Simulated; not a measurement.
# Mg_Al (+1) in a 72-atom cell of AlN (P6_3mc)

Aim: the structure, spin and electronic states of Mg_Al in AlN (P6_3mc) with charge +1. The model is a cell of 72 host atoms with 1 Al taken out and 1 Mg put in.

Calculated with an electronic-structure code; plane-wave PAW DFT, r2SCAN and HSE06; relaxation and single points of a defect supercell at fixed charge in a uniform background.

**1. The structure**

The cell holds 72 atoms: 35 Al, 36 N and 1 Mg. Cell: a = 9.320 Å, b = 9.320 Å, c = 9.956 Å, α = 90.0°, β = 90.0°, γ = 120.0°. It derives from AlN (space group P6_3mc). Nearest the centre at fractional (0.444, 0.556, 0.500): Mg34 at 0.00 Å, N11 at 1.89 Å, N43 at 1.89 Å, N35 at 1.89 Å, N40 at 1.90 Å, Al9 at 3.07 Å, Al13 at 3.07 Å, Al41 at 3.07 Å. The cell carries charge +1.

As a file:

```xyz
72
Lattice="9.3196 0.0000 0.0000 -4.6598 8.0710 0.0000 0.0000 0.0000 9.9565" Properties=species:S:1:pos:R:3 pbc="T T T"
Al    1.5533    0.8968    2.4852
Al    0.0000    1.7936    4.9743
N     1.5533    0.8968    4.3848
N     0.0000    1.7936    1.8957
Al    1.5533    0.8968    7.4634
Al    0.0000    1.7936    9.9525
N     1.5533    0.8968    9.3631
N     0.0000    1.7936    6.8739
Al    0.0000    3.5871    2.4852
Al   -1.5533    4.4839    4.9743
N     0.0000    3.5871    4.3848
N    -1.5533    4.4839    1.8957
Al    0.0000    3.5871    7.4634
Al   -1.5533    4.4839    9.9525
N     0.0000    3.5871    9.3631
N    -1.5533    4.4839    6.8739
Al   -1.5533    6.2774    2.4852
Al   -3.1065    7.1742    4.9743
N    -1.5533    6.2774    4.3848
N    -3.1065    7.1742    1.8957
Al   -1.5533    6.2774    7.4634
Al   -3.1065    7.1742    9.9525
N    -1.5533    6.2774    9.3631
N    -3.1065    7.1742    6.8739
Al    4.6598    0.8968    2.4852
Al    3.1065    1.7936    4.9743
N     4.6598    0.8968    4.3848
N     3.1065    1.7936    1.8957
Al    4.6598    0.8968    7.4634
Al    3.1065    1.7936    9.9525
N     4.6598    0.8968    9.3631
N     3.1065    1.7936    6.8739
Al    3.1065    3.5871    2.4852
Mg    1.5533    4.4839    4.9743
N     3.1065    3.5871    4.3848
N     1.5533    4.4839    1.8957
Al    3.1065    3.5871    7.4634
Al    1.5533    4.4839    9.9525
N     3.1065    3.5871    9.3631
N     1.5533    4.4839    6.8739
Al    1.5533    6.2774    2.4852
Al    0.0000    7.1742    4.9743
N     1.5533    6.2774    4.3848
N     0.0000    7.1742    1.8957
Al    1.5533    6.2774    7.4634
Al    0.0000    7.1742    9.9525
N     1.5533    6.2774    9.3631
N     0.0000    7.1742    6.8739
Al    7.7663    0.8968    2.4852
Al    6.2130    1.7936    4.9743
N     7.7663    0.8968    4.3848
N     6.2130    1.7936    1.8957
Al    7.7663    0.8968    7.4634
Al    6.2130    1.7936    9.9525
N     7.7663    0.8968    9.3631
N     6.2130    1.7936    6.8739
Al    6.2130    3.5871    2.4852
Al    4.6598    4.4839    4.9743
N     6.2130    3.5871    4.3848
N     4.6598    4.4839    1.8957
Al    6.2130    3.5871    7.4634
Al    4.6598    4.4839    9.9525
N     6.2130    3.5871    9.3631
N     4.6598    4.4839    6.8739
Al    4.6598    6.2774    2.4852
Al    3.1065    7.1742    4.9743
N     4.6598    6.2774    4.3848
N     3.1065    7.1742    1.8957
Al    4.6598    6.2774    7.4634
Al    3.1065    7.1742    9.9525
N     4.6598    6.2774    9.3631
N     3.1065    7.1742    6.8739
```

Known beforehand: the electronic dielectric constant, (4.49, 4.49, 4.72), and the static one, (8.15, 8.15, 9.65), computed on the host (DFPT, PBEsol, on the r2SCAN cell), and a cell off the functional's own equilibrium shifts the ionic part.

The cell's shortest repeat is 9.3 Å.

**2. Geometry, r2SCAN**

Each atom starts 0.05 Å or so off its site in a random direction: a symmetric start keeps its symmetry, and would miss off-centre moves and Jahn–Teller distortions. Forces are taken at one point at (¼, ¼, ¼). The cell holds 1 electron fewer than the neutral one, with a uniform background that keeps it neutral on the whole.

The input, qp1.relax/input.yaml:

```yaml
crystal:
  lattice:
    - [3.10652185, 3.0e-08, 0.0]
    - [-1.55326095, 2.69032682, 0.0]
    - [0.0, 0.0, 4.97823886]
  atoms:
    - { symbol: Al, position: [0.666667, 0.333333, 0.499203] }
    - { symbol: Al, position: [0.333333, 0.666667, 0.999203] }
    - { symbol: "N", position: [0.666667, 0.333333, 0.880797] }
    - { symbol: "N", position: [0.333333, 0.666667, 0.380797] }
  supercell: [3, 3, 2]
  defects: [{ substitution: { at: 33, symbol: Mg } }]
total_charge: 1
basis:
  ecutwfc: 500
  xc_grid: 2
hamiltonian:
  xc: r2scan
  pseudopotentials: { kind: paw, paw: { folder: soft_1 } }
kpoints:
  mp_grid: { grid: [1, 1, 1], shift: [0.25, 0.25, 0.25] }
scf:
  occupations: { method: fixed }
  max_iter: 80
output:
  forces: true
  charged_corrections:
    epsilon: [4.49, 4.49, 4.72]
    static_epsilon: [8.15, 8.15, 9.65]
    defect_position: [0.444444, 0.555556, 0.499602]
relax:
  f_tol: 0.02
  max_steps: 60
  random_displacement: { amplitude: 0.05, seed: 2203 }
checkpoint:
  write: "../qp1.relax.run"
  compress: false
  write_wavefunctions: true
  write_every: 100000
```

Launch:

```console
dft run input.yaml --threads 8 --pin off --max-ram 18841MiB --backend cpu --events-out ev --progress --plain --runs-dir out
```

Numbers of over 12 decimals in the logs are rounded to 6 here.

The program printed:

```text
[... repeated set-up lines and file paths are left out, and long positions are rounded to six places ...]
Engine: dft, aarch64-unknown-linux-gnu
Pseudopotentials: kind: paw
Pseudopotential: Al, paw, valence charge 3, recommended cutoff 500 eV (meta_gga), soft_1/Al.paw
Pseudopotential: N, paw, valence charge 5, recommended cutoff 500 eV (meta_gga), soft_1/N.paw
Pseudopotential: Mg, paw, valence charge 10, recommended cutoff 500 eV (meta_gga), soft_1/Mg.paw
Functional definition: r2SCAN
  parameter k0 = 0.174
  parameter k1 = 0.065
  parameter a1 = 4.9479
  exchange = r2scan_x(k0 = k0, k1 = k1, a1 = a1)
  correlation = r2scan_c
Crystal: 72 atoms, lattice volume = 748.907 Å³
Basis set: ecut = 500 eV, 18913 PW (Γ), exchange–correlation on 144×144×150 points (8 copies of the dense FFT grid, shifted against one another)
Bands: 219, of which v1, the nominal top of the filled ones, is band 147 counted from 1 (146 counted from 0)
Symmetry: 1 space group operations
k-points: 1
Non-local potential: Al, projectors of the file, l = 0: 2, l = 1: 2, l = 2: 1
Non-local potential: N, projectors of the file, l = 0: 2, l = 1: 2, l = 2: 1
Non-local potential: Mg, projectors of the file, l = 0: 3, l = 1: 2, l = 2: 1
PAW form: soft (Blöchl's): semilocal exchange-correlation on the pseudo side does not see the compensation charge
PAW frozen core: Al, regenerated for the run's functional (the file was generated under x = pbe(κ = 0.804, μ = 0.219515), c = pbe(β = 0.066725))
PAW frozen core: N, regenerated for the run's functional (the file was generated under x = pbe(κ = 0.804, μ = 0.219515), c = pbe(β = 0.066725))
PAW frozen core: Mg, regenerated for the run's functional (the file was generated under x = pbe(κ = 0.804, μ = 0.219515), c = pbe(β = 0.066725))
PAW one-centre angular grid: Al, 302 points (default); XC on 160 Gauss nodes
PAW one-centre angular grid: N, 302 points (default); XC on 160 Gauss nodes
PAW one-centre angular grid: Mg, 302 points (default); XC on 224 Gauss nodes
Initial density: superposition of atomic densities (chi_scale 0.1, normalization cell, long waves kept (reshape's long-wave potential 0.25 eV rms))
Initial wavefunctions: pseudopotential atomic-orbital guess
Functional: x = r2scan, c = r2scan; τ floored in thin density (d = 2e-4 eV/Å³)
SCF iter   1: F=—  HF=-34852.330262 eV  |F-HF|=—  |Δ(HF+E_count)|=         —  Δρ=1.36e-1  dr2=1.76e2  dr2_τ=1.93e1  ethr=3.10e-3  ⟨swp⟩=5.0  Hψ=692  notcnv=0  defer=68
preconditioner: auto → Resta (q_TF=auto, 2.335 Å⁻¹)  ε∞=3.3  [insulator: Δε(μ)=0.085 eV  Ē_g=15.197 eV  n_scr=156 (ndim 8)  ℏωp=22.9 eV  f_vac=0.000  ε∞_Penn≈3.3]
SCF iter   2: F=—  HF=-34809.192228 eV  |F-HF|=—  |Δ(HF+E_count)|=    4.31e1  Δρ=5.06e-2  dr2=1.54e1  dr2_τ=4.02e0  ethr=3.10e-3  ⟨swp⟩=3.0  Hψ=382  notcnv=0  defer=68
SCF iter   3: F=—  HF=-34813.355695 eV  |F-HF|=—  |Δ(HF+E_count)|=    4.16e0  Δρ=3.24e-2  dr2=9.02e0  dr2_τ=7.78e-1  ethr=3.10e-3  ⟨swp⟩=3.0  Hψ=301  notcnv=0  defer=69
SCF iter   4: F=—  HF=-34813.117619 eV  |F-HF|=—  |Δ(HF+E_count)|=   2.38e-1  Δρ=2.20e-2  dr2=4.92e0  dr2_τ=3.54e-1  ethr=3.07e-3  ⟨swp⟩=2.0  Hψ=339  notcnv=0  defer=68
SCF iter   5: F=—  HF=-34813.641787 eV  |F-HF|=—  |Δ(HF+E_count)|=   5.24e-1  Δρ=2.64e-2  dr2=8.73e0  dr2_τ=4.16e-1  ethr=1.68e-3  ⟨swp⟩=3.0  Hψ=222  notcnv=0  defer=68
SCF iter   6: F=—  HF=-34812.881600 eV  |F-HF|=—  |Δ(HF+E_count)|=   7.60e-1  Δρ=8.93e-3  dr2=8.25e-1  dr2_τ=2.33e-2  ethr=1.68e-3  ⟨swp⟩=2.0  Hψ=230  notcnv=0  defer=69
SCF iter   7: F=—  HF=-34812.795697 eV  |F-HF|=—  |Δ(HF+E_count)|=   8.59e-2  Δρ=5.38e-3  dr2=2.63e-1  dr2_τ=4.70e-3  ethr=2.81e-4  ⟨swp⟩=2.0  Hψ=152  notcnv=0  defer=69
SCF iter   8: F=—  HF=-34812.789036 eV  |F-HF|=—  |Δ(HF+E_count)|=   6.66e-3  Δρ=5.67e-3  dr2=4.05e-1  dr2_τ=1.21e-2  ethr=8.94e-5  ⟨swp⟩=4.0  Hψ=265  notcnv=0  defer=70
SCF iter   9: F=—  HF=-34812.780818 eV  |F-HF|=—  |Δ(HF+E_count)|=   8.22e-3  Δρ=4.02e-3  dr2=1.53e-1  dr2_τ=5.30e-3  ethr=8.94e-5  ⟨swp⟩=2.0  Hψ=152  notcnv=0  defer=70
SCF iter  10: F=—  HF=-34812.773699 eV  |F-HF|=—  |Δ(HF+E_count)|=   7.12e-3  Δρ=1.21e-3  dr2=2.04e-2  dr2_τ=1.14e-3  ethr=5.19e-5  ⟨swp⟩=2.0  Hψ=153  notcnv=0  defer=70
SCF iter  11: F=—  HF=-34812.772503 eV  |F-HF|=—  |Δ(HF+E_count)|=   1.20e-3  Δρ=6.35e-4  dr2=3.66e-3  dr2_τ=1.41e-4  ethr=6.93e-6  ⟨swp⟩=2.0  Hψ=153  notcnv=0  defer=70
SCF iter  12: F=—  HF=-34812.771795 eV  |F-HF|=—  |Δ(HF+E_count)|=   7.08e-4  Δρ=3.13e-4  dr2=8.46e-4  dr2_τ=1.93e-5  ethr=1.24e-6  ⟨swp⟩=1.0  Hψ=219  notcnv=0  defer=69
SCF iter  13: F=—  HF=-34812.771830 eV  |F-HF|=—  |Δ(HF+E_count)|=   3.49e-5  Δρ=3.97e-4  dr2=1.84e-3  dr2_τ=6.49e-5  ethr=2.88e-7  ⟨swp⟩=3.0  Hψ=262  notcnv=0  defer=69
SCF iter  14: F=—  HF=-34812.771766 eV  |F-HF|=—  |Δ(HF+E_count)|=   6.41e-5  Δρ=1.02e-4  dr2=1.21e-4  dr2_τ=5.97e-6  ethr=2.88e-7  ⟨swp⟩=1.0  Hψ=151  notcnv=0  defer=69
SCF iter  15: F=—  HF=-34812.771760 eV  |F-HF|=—  |Δ(HF+E_count)|=   5.57e-6  Δρ=4.19e-5  dr2=1.85e-5  dr2_τ=4.21e-7  ethr=4.10e-8  ⟨swp⟩=1.0  Hψ=151  notcnv=0  defer=69
SCF iter  16: F=-34812.771759 eV  HF=-34812.771759 eV  |F-HF|=9.73e-7  |Δ(HF+E_count)|=   6.12e-7  Δρ=1.30e-5  dr2=1.44e-6  dr2_τ=5.51e-8  ethr=3.40e-9  ⟨swp⟩=3.0  Hψ=516  notcnv=0
SCF 1 converged in 16 iterations: F = -34812.771759 eV  dr2 = 1.44e-6
  greatest PAW one-centre occupation: 1.000 electrons in one spin orbital (limit 2), on the Mg atom at site 33 (counted from 0), in its partial waves of l = 0
relax step   1: F+E_penalty+E_count = -34812.77175852 eV  Δ(F+E_penalty+E_count) = +0.000e0 eV  max|allowed force component| = 3.205e0 eV/Å  Δτ_max = 0.0000 Å  (16 SCF iters, dr2 threshold 1.00e-5 eV, accepted)
[... the SCF cycles and remarks between the steps are left out from here to the last step ...]
relax step   2: F+E_penalty+E_count = -34814.57694901 eV  Δ(F+E_penalty+E_count) = -1.805e0 eV  max|allowed force component| = 1.613e0 eV/Å  Δτ_max = 0.0788 Å  (13 SCF iters, dr2 threshold 1.00e-4 eV, accepted)
relax step   3: F+E_penalty+E_count = -34815.24643286 eV  Δ(F+E_penalty+E_count) = -6.695e-1 eV  max|allowed force component| = 8.463e-1 eV/Å  Δτ_max = 0.2000 Å  (14 SCF iters, dr2 threshold 1.00e-4 eV, accepted)
relax step   4: F+E_penalty+E_count = -34815.36688186 eV  Δ(F+E_penalty+E_count) = -1.204e-1 eV  max|allowed force component| = 3.539e-1 eV/Å  Δτ_max = 0.2000 Å  (48 SCF iters, dr2 threshold 1.00e-4 eV, accepted)
relax step   5: F+E_penalty+E_count = -34815.36401252 eV  Δ(F+E_penalty+E_count) = +2.869e-3 eV  max|allowed force component| = 2.924e-1 eV/Å  Δτ_max = 0.0687 Å  (12 SCF iters, dr2 threshold 2.19e-5 eV, rejected (line search))
relax step   6: F+E_penalty+E_count = -34815.38311079 eV  Δ(F+E_penalty+E_count) = -1.623e-2 eV  max|allowed force component| = 3.404e-2 eV/Å  Δτ_max = 0.0336 Å  (21 SCF iters, accepted)
SCF iter   1: F=—  HF=-34815.384086 eV  |F-HF|=—  |Δ(HF+E_count)|=         —  Δρ=5.33e-4  dr2=2.90e-3  dr2_τ=1.27e-3  ethr=2.38e-4  ⟨swp⟩=4.0  Hψ=279  notcnv=0  defer=69
SCF iter   2: F=—  HF=-34815.386536 eV  |F-HF|=—  |Δ(HF+E_count)|=   2.45e-3  Δρ=3.04e-3  dr2=1.04e-1  dr2_τ=3.74e-3  ethr=9.86e-7  ⟨swp⟩=3.0  Hψ=373  notcnv=0  defer=68
SCF iter   3: F=—  HF=-34815.385200 eV  |F-HF|=—  |Δ(HF+E_count)|=   1.34e-3  Δρ=3.25e-3  dr2=1.39e-1  dr2_τ=4.17e-3  ethr=9.86e-7  ⟨swp⟩=2.0  Hψ=267  notcnv=0  defer=63
SCF iter   4: F=—  HF=-34815.384144 eV  |F-HF|=—  |Δ(HF+E_count)|=   1.06e-3  Δρ=8.75e-4  dr2=8.80e-3  dr2_τ=1.15e-3  ethr=9.86e-7  ⟨swp⟩=1.0  Hψ=156  notcnv=0  defer=63
SCF iter   5: F=—  HF=-34815.383972 eV  |F-HF|=—  |Δ(HF+E_count)|=   1.73e-4  Δρ=2.57e-4  dr2=8.16e-4  dr2_τ=6.88e-5  ethr=9.86e-7  ⟨swp⟩=1.0  Hψ=156  notcnv=0  defer=63
SCF iter   6: F=—  HF=-34815.383965 eV  |F-HF|=—  |Δ(HF+E_count)|=   6.89e-6  Δρ=2.30e-4  dr2=6.93e-4  dr2_τ=1.25e-5  ethr=2.78e-7  ⟨swp⟩=1.0  Hψ=156  notcnv=0  defer=63
SCF iter   7: F=—  HF=-34815.383949 eV  |F-HF|=—  |Δ(HF+E_count)|=   1.56e-5  Δρ=1.06e-4  dr2=1.32e-4  dr2_τ=1.74e-6  ethr=2.36e-7  ⟨swp⟩=1.0  Hψ=156  notcnv=0  defer=63
SCF iter   8: F=—  HF=-34815.383942 eV  |F-HF|=—  |Δ(HF+E_count)|=   7.14e-6  Δρ=6.06e-5  dr2=3.71e-5  dr2_τ=1.83e-6  ethr=4.48e-8  ⟨swp⟩=2.0  Hψ=160  notcnv=0  defer=63
SCF iter   9: F=—  HF=-34815.383434 eV  |F-HF|=—  |Δ(HF+E_count)|=   5.09e-4  Δρ=3.97e-5  dr2=2.10e-5  dr2_τ=3.94e-7  ethr=1.26e-8  ⟨swp⟩=1.0  Hψ=156  notcnv=0  defer=63
SCF iter  10: F=—  HF=-34815.383433 eV  |F-HF|=—  |Δ(HF+E_count)|=   4.88e-7  Δρ=1.51e-5  dr2=2.94e-6  dr2_τ=4.78e-8  ethr=7.15e-9  ⟨swp⟩=1.0  Hψ=156  notcnv=0  defer=63
SCF iter  11: F=—  HF=-34815.383433 eV  |F-HF|=—  |Δ(HF+E_count)|=   2.23e-8  Δρ=2.12e-5  dr2=5.27e-6  dr2_τ=1.73e-7  ethr=1.00e-9  ⟨swp⟩=2.0  Hψ=161  notcnv=0  defer=63
SCF iter  12: F=-34815.383433 eV  HF=-34815.383433 eV  |F-HF|=1.67e-8  |Δ(HF+E_count)|=   1.09e-7  Δρ=1.77e-6  dr2=2.86e-8  dr2_τ=1.85e-9  ethr=3.40e-11  ⟨swp⟩=2.0  Hψ=526  notcnv=0
SCF 7 converged in 12 iterations: F = -34815.383433 eV  dr2 = 2.86e-8
relax step   7: F+E_penalty+E_count = -34815.38343293 eV  Δ(F+E_penalty+E_count) = -3.221e-4 eV  max|allowed force component| = 7.880e-3 eV/Å  Δτ_max = 0.0062 Å  (12 SCF iters, accepted)
NSCF: frozen V_eff on 1 k-points
the band table was solved once a step of the walk had ended and its energy, with any forces and stress, was formed, with the checks that follow a solve (1191 applications of the Hamiltonian). They found nothing against the state; [...]
iter 1 solved again at ethr=9.11e-12 eV; its pass at ethr=3.10e-3 eV (dr2=2.68e-8 eV) is discarded
SCF iter   1: F=—  HF=-34815.383433 eV  |F-HF|=—  |Δ(HF+E_count)|=         —  Δρ=1.78e-6  dr2=2.89e-8  dr2_τ=1.88e-9  ethr=9.11e-12  ⟨swp⟩=1.0  Hψ=608  notcnv=0
SCF iter   2: F=—  HF=-34815.383433 eV  |F-HF|=—  |Δ(HF+E_count)|=   3.96e-8  Δρ=1.41e-5  dr2=2.62e-6  dr2_τ=8.37e-8  ethr=9.11e-12  ⟨swp⟩=3.0  Hψ=516  notcnv=0  recentre
SCF iter   3: F=—  HF=-34815.383433 eV  |F-HF|=—  |Δ(HF+E_count)|=   3.31e-8  Δρ=6.33e-6  dr2=5.27e-7  dr2_τ=1.74e-8  ethr=9.11e-12  ⟨swp⟩=2.0  Hψ=266  notcnv=0
SCF iter   4: F=—  HF=-34815.383433 eV  |F-HF|=—  |Δ(HF+E_count)|=   3.73e-9  Δρ=3.52e-6  dr2=1.31e-7  dr2_τ=5.81e-9  ethr=9.11e-12  ⟨swp⟩=1.0  Hψ=156  notcnv=0
SCF iter   5: F=-34815.383433 eV  HF=-34815.383433 eV  |F-HF|=1.62e-9  |Δ(HF+E_count)|=  6.77e-10  Δρ=6.58e-7  dr2=3.48e-9  dr2_τ=1.92e-10  ethr=9.11e-12  ⟨swp⟩=1.0  Hψ=379  notcnv=0
SCF 8 converged in 5 iterations: F = -34815.383433 eV  dr2 = 3.48e-9
NSCF: frozen V_eff on 1 k-points
the band table was solved once a step of the walk had ended and its energy, with any forces and stress, was formed, with the checks that follow a solve (790 applications of the Hamiltonian). They found nothing against the state; [...]
SCF converged after 5 iterations
Free energy (F): -34815.383433 eV
Harris-Foulkes:  -34815.383433 eV  (|F-HF|=1.62e-9)
Internal energy: -34815.383433 eV  (E = F + TS)
E sigma→0 (E₀):  -34815.383433 eV
Fermi energy:    6.714642 eV
--- Per-component energies (eV) ---
  E_band       = 62.328374
  E_kinetic    = 5708.163258
  E_local      = -9478.851220  (includes V_loc(G=0)·N_el)
  E_nonlocal   = 1757.718048
  E_hartree    = 3509.438931
  E_xc         = -3445.580727
  E_vxc        = -4233.694416  (∫ρ·V_xc dr)
  E_paw        = -21606.406138  (= ΣΔE_a)
  E_vpaw       = -936.960573  (= ΣTr[D̂ρ^β])
  E_aug_tail   = 0.000378  (compensation charges beyond the density's cutoff)
  E_vtau       = 227.075184  (kinetic-family band-sum trace: ∫τ·v_τ [+ j·A + Jᵃ·Aᵃ] dr)
  E_ewald      = -11256.671639
  E_core_change = -3.194324  (= ΣΔE_core)
  E_smearing   = -0.000000  (= −TS)
  E_closure    = 0.000000  (closes the sum)
  E_deformation_potential = 17.233090  (in the stress; not in F)
  Σ components = -34815.383433   (vs F -34815.383433, Δ=0.00e0)
--- Forces (eV/Å), atoms counted from 1 ---
  atom   1  Al    -0.00071278     0.00145207     0.00081967
  atom   2  Al     0.00273662    -0.00246845     0.00561663
  [... 6 atoms left out ...]
  atom   9  Al    -0.00292543    -0.00017784    -0.00386092
  [... 1 atom left out ...]
  atom  11  N     -0.00494193    -0.00314879    -0.00536156
  [... 1 atom left out ...]
  atom  13  Al     0.00268920     0.00117418     0.00630262
  [... 20 atoms left out ...]
  atom  34  Mg     0.00376703     0.00386759     0.00315862
  atom  35  N      0.00366785    -0.00020219     0.00257191
  [... 1 atom left out ...]
  atom  37  Al    -0.00470673     0.00207155     0.00082514
  [... 2 atoms left out ...]
  atom  40  N      0.00314281    -0.00028240    -0.00769204
  atom  41  Al     0.00064676     0.00185464    -0.00356251
  [... 1 atom left out ...]
  atom  43  N      0.00275648    -0.00143381     0.00229746
  [... 1 atom left out ...]
  atom  45  Al    -0.00076328    -0.00405239     0.00010585
  [... 27 atoms left out ...]
  max |Σ_I F_I| component: 1.22e-2 eV/Å
--- Charged-cell corrections in eV (Makov–Payne, q = +1.000 e, ε = [8.150, 8.150, 9.650]) ---
  F (periodic)     = -34815.383433  (uncorrected; the corrections below are reported, never added to it)
  E_corr1          = +0.262777  (monopole, q²α_M/2ε̄L, of the cell on which ε is isotropic)
  F Makov-Payne    = -34815.120655  (F + E_corr1; no measured alignment; for a localised charge, not one spread in a band: unchecked)
  no potential alignment in this run, which stands beside a crystal: run the host's input off dft write-host-input, and read the two finished runs by dft place-levels (neither reads a slab, a wire or a sheet, whose cell leaves a vacuum)
--- Band table (eV) ---
  k-point 0: bands = ["-68.2592", "-33.4087", "-33.3707", "-33.3565", [... 211 left out ...] "17.7811", "17.8520", "17.8879", "17.9160"]
--- Relaxed structure (7 steps of the walk, 6 accepted, 0 SCFs on fresh bases) ---
  F+E_penalty+E_count = -34815.38343293 eV   max|allowed force component| = 7.880e-3 eV/Å
  atoms:
    - { symbol: Al, position: [0.221638, 0.111413, 0.249982] }
    - { symbol: Al, position: [0.110159, 0.222627, 0.499425] }
    [... 6 atoms left out ...]
    - { symbol: Al, position: [0.218149, 0.442757, 0.250143] }
    [... 1 atom left out ...]
    - { symbol: N, position: [0.207775, 0.438169, 0.437376] }
    [... 1 atom left out ...]
    - { symbol: Al, position: [0.219220, 0.443162, 0.749841] }
    [... 20 atoms left out ...]
    - { symbol: Mg, position: [0.443752, 0.555354, 0.495845] }
    - { symbol: N, position: [0.564592, 0.436213, 0.437752] }
    [... 1 atom left out ...]
    - { symbol: Al, position: [0.557296, 0.442784, 0.751112] }
    [... 2 atoms left out ...]
    - { symbol: N, position: [0.446129, 0.556102, 0.707299] }
    - { symbol: Al, position: [0.555188, 0.778525, 0.249318] }
    [... 1 atom left out ...]
    - { symbol: N, position: [0.563203, 0.794413, 0.437928] }
    [... 1 atom left out ...]
    - { symbol: Al, position: [0.557496, 0.781166, 0.750862] }
    [... 27 atoms left out ...]
```

Run time: 1.8 min. Hardware: 8 threads of Arm Neoverse V1, shared host; peak memory 1.7 GiB; 13 min of CPU time.

The steps of the relaxation:

| step | energy less that of the first step (eV) | largest force component (eV/Å) |
| --- | --- | --- |
| 1 | 0.0000 | 3.2051 |
| 2 | -1.8052 | 1.6133 |
| 3 | -2.4747 | 0.8463 |
| 4 | -2.5951 | 0.3539 |
| 5 | -2.5923 | 0.2924 |
| 6 | -2.6114 | 0.0340 |
| 7 | -2.6117 | 0.0079 |

Relaxation step 5 was tried and not accepted.

The atoms that moved most (Å, from the sites as typed, ahead of the random displacement, the mean shift of all atoms taken out):

| atom | dx | dy | dz | length |
| --- | --- | --- | --- | --- |
| N40 | 0.015 | 0.002 | 0.163 | 0.164 |
| N35 | 0.125 | -0.069 | -0.031 | 0.146 |
| N43 | -0.004 | 0.132 | -0.029 | 0.135 |
| N11 | -0.103 | -0.053 | -0.035 | 0.121 |
| Mg34 | -0.003 | -0.004 | -0.042 | 0.043 |
| Al9 | -0.028 | -0.016 | 0.001 | 0.032 |
| Al37 | 0.026 | -0.016 | 0.010 | 0.032 |
| N47 | -0.003 | 0.003 | 0.026 | 0.027 |

The largest force component ends at 0.0079 eV/Å, within the tolerance of 0.02 eV/Å. The energy fell by 2.61 eV, counted from the randomly displaced start.

Neighbours of Mg34 at the end:

| atom | distance (Å) |
| --- | --- |
| N11 | 1.992 |
| N43 | 2.014 |
| N35 | 2.021 |
| N40 | 2.105 |
| N36 | 3.020 |
| Al41 | 3.045 |
| Al9 | 3.050 |
| Al33 | 3.053 |
| Al2 | 3.105 |
| Al10 | 3.107 |
| Al13 | 3.111 |

(Part 1 of 2 ends here.)

[Logs are printed without paths, hosts, clocks, repeated set-up lines and the standing remarks that a program may print on its own settings, such as how far it seeks lower states.]

[Hosts, paths, dates, database ids (printed as entryN), source tags and the programs' standing remarks are cut or masked in the printed files.]

[A defect's name tells the site on which it was built; relaxed atoms can leave that site.]

[For some hosts the program warned that the k-mesh of the response run may be too coarse for force constants and the static dielectric constant; such warnings are not shown here.]
